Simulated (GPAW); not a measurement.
Records of electronic-structure calculations.

```
GeS2 (P4_2/nmc): one start, several treatments of the self-energy
1.0
     3.48735    0.00000    0.00000
     0.00000    3.48735    0.00000
     0.00000    0.00000   11.38043
Ge S
2 4
Direct
  0.00000 0.00000 0.50000
  0.50000 0.50000 0.00000
  0.00000 0.50000 0.87654
  0.00000 0.50000 0.37654
  0.50000 0.00000 0.62346
  0.50000 0.00000 0.12346
# method: DFT, LDA, plane waves, PAW (and 3 further levels or steps)
# program: GPAW 26.7.0
# settings of one run: cutoff 450 eV, GPAW PAW setups 1.2.1 data release, 4×4×1 k-mesh, nbands 475
# cost: 6 runs, 6.9 min in all on 4 MPI ranks of Arm Neoverse V2, shared host (the runs of this entry)
# notes: The cell and positions are those that the Materials Project relaxed with its own functionals (PBE, PBE+U or r2SCAN), kept fixed. Limits: no spin-orbit coupling. Bands and cutoff are finite, so the gap is not at the basis limit. The miss can reach some tenths of an eV and take either sign; the mesh is an error of its own. The 4×4×1 mesh is coarse for this cell, which bears on the long-range parts of exchange and screening.
# G0W0, Godby-Needs plasmon pole: 2.496 eV
# one-shot HSE06: 2.270 eV
# G0W0, extrapolated in the cutoff: 2.628 eV
# one-shot Hartree-Fock: 8.592 eV
# G0W0, full frequency, Hilbert transform: 2.459 eV
# known limits: not at the basis limit; no spin-orbit coupling; coarse k mesh
```

[Paths, hosts, dates, memory and timing lines, banners, echoed tables and standing remarks are left out of the program output.]

[Logs are printed without paths, hosts, clocks, repeated set-up lines and the standing remarks that a program may print on its own settings, such as how far it seeks lower states.]

[Runs of the session that timed out or met a known fault of the program may be left out.]

[Hosts, paths, dates, database ids (printed as entryN), source tags and the programs' standing remarks are cut or masked in the printed files.]
